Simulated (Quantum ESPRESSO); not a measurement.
The O K edge of atom 3 in LaGaO3 (Pm-3m), with 2 Ga at 1.96 Å (linear, site symmetry 4/mmm), was computed in 3 ways: excited-electron core hole (neutral cell), full core hole (charged cell) and no core hole. Program and functional: Quantum ESPRESSO XSpectra, LDA, without spin-orbit coupling, Lorentzian half width 0.4 eV; cells of 5 and 10 atoms (the run without a hole in the smaller).

Each run is counted from its own lowest empty level or Fermi level and scaled to a mean of 1 over its first 20 eV. (XSpectra's own axis starts at xe0, in the gap; it has been shifted.)

```tsv
E (eV)	run 1	run 2	run 3
-2.0	0.05	0.05	0.06
-1.5	0.06	0.06	0.08
-1.0	0.08	0.07	0.11
-0.5	0.11	0.10	0.17
0.0	0.16	0.17	0.27
0.5	0.30	0.36	0.51
1.0	0.61	0.61	0.93
1.5	0.91	0.59	1.25
2.0	1.03	0.73	1.59
2.5	1.52	1.14	2.09
3.0	2.08	1.56	2.44
3.5	2.50	1.68	1.73
4.0	1.75	2.14	1.32
4.5	1.31	1.85	1.04
5.0	1.05	1.19	0.76
5.5	0.80	0.79	0.68
6.0	0.71	0.63	0.60
6.5	0.61	0.65	0.77
7.0	0.74	0.74	1.05
7.5	0.95	0.91	1.38
8.0	1.29	1.09	1.94
8.5	1.76	1.18	1.99
9.0	2.16	1.65	1.52
9.5	1.67	1.77	1.25
10.0	1.36	1.68	1.31
10.5	1.31	1.38	1.46
11.0	1.45	1.60	1.19
11.5	1.29	1.47	1.01
12.0	1.08	1.66	1.03
12.5	1.01	1.40	1.04
13.0	1.07	1.19	0.81
13.5	0.89	1.06	0.53
14.0	0.59	0.65	0.43
14.5	0.45	0.53	0.38
15.0	0.40	0.44	0.35
15.5	0.37	0.39	0.30
16.0	0.33	0.35	0.33
16.5	0.31	0.44	0.46
17.0	0.42	0.52	0.61
17.5	0.58	0.66	0.66
18.0	0.67	0.65	0.76
18.5	0.75	0.73	0.78
19.0	0.81	0.81	0.72
19.5	0.76	0.80	0.60
20.0	0.63	0.60	0.53
20.5	0.54	0.48	0.52
21.0	0.51	0.40	0.51
21.5	0.52	0.46	0.43
22.0	0.47	0.44	0.35
22.5	0.38	0.37	0.38
23.0	0.37	0.34	0.42
23.5	0.41	0.40	0.49
24.0	0.47	0.43	0.52
24.5	0.52	0.50	0.56
25.0	0.55	0.59	0.60
25.5	0.62	0.45	0.52
26.0	0.55	0.39	0.51
26.5	0.52	0.37	0.55
27.0	0.55	0.42	0.65
27.5	0.64	0.44	0.80
28.0	0.76	0.52	1.02
28.5	0.96	0.66	1.17
29.0	1.18	0.80	1.02
29.5	1.09	0.73	0.91
30.0	0.92	0.76	0.92
30.5	0.92	0.78	1.00
31.0	0.95	0.87	1.15
31.5	1.09	1.12	1.05
32.0	1.11	1.10	0.95
```

Q: Which run is which?

Run 1: full core hole (charged cell) (area from −2 to 6 eV 7.3, main maxima 3.5 eV (2.50), 8.9 eV (2.19), 11.1 eV (1.46) and 13.0 eV (1.07)). Run 2: no core hole (area from −2 to 6 eV 6.7, main maxima 4.1 eV (2.19), 9.6 eV (1.77), 11.0 eV (1.60) and 12.0 eV (1.67)). Run 3: excited-electron core hole (neutral cell) (area from −2 to 6 eV 7.6, main maxima 2.9 eV (2.45), 8.2 eV (2.14), 10.5 eV (1.46) and 12.4 eV (1.07)). With each curve scaled to its own mean, the area from −2 to 6 eV with the hole is 7.3 against 6.7, and the centre of weight from −1 to 20 eV moves by -0.5 eV (first and strongest maxima below 20 eV: 4.1 eV (2.19), 9.6 eV (1.77) and 12.0 eV (1.67) without the hole, 3.5 eV (2.50), 8.9 eV (2.19) and 11.1 eV (1.46) with it); the shape changes all the same, by 25 % r.m.s.

Wall times in the study that this comes from, which may hold more runs than are used here (LDA, LaGaO3, cutoff 75 Ry), all on 4 MPI ranks of Arm Neoverse V1, shared host:

| program | run | atoms | k-mesh | core hole | wall time |
| --- | --- | --- | --- | --- | --- |
| Quantum ESPRESSO's pw.x | SCF | 5 | 7×7×7 | – | 99 s |
| Quantum ESPRESSO's xspectra.x | absorption spectrum | 5 | 6×6×6 | – | 1.8 min |
| Quantum ESPRESSO's pw.x | SCF | 10 | 5×5×5 | FCH | 2.1 min |
| Quantum ESPRESSO's xspectra.x | absorption spectrum | 10 | 6×6×6 | FCH | 6.9 min |
| Quantum ESPRESSO's pw.x | SCF | 10 | 5×5×5 | XCH | 2.4 min |
| Quantum ESPRESSO's xspectra.x | absorption spectrum | 10 | 6×6×6 | XCH | 7 min |

Each time is that of one step. Some steps read the files of earlier runs, which need not all be listed here.

[Banner, clock and machine lines of the logs are left out without a mark of their own.]

[Logs are printed without paths, hosts, clocks, repeated set-up lines and the standing remarks that a program may print on its own settings, such as how far it seeks lower states.]

[Hosts, paths, dates, database ids (printed as entryN), source tags and the programs' standing remarks are cut or masked in the printed files.]

[Lists of maxima count a maximum above −3 eV only where it reaches 4 % of the highest in the window and stands out from its surroundings by 2 % of it (1.5 % where it reaches 55 %); shoulders and weaker maxima are passed over, and of the rest the first, up to two pre-edge ones and the few strongest are named.]

[This study's Quantum ESPRESSO runs used version 7.5.]
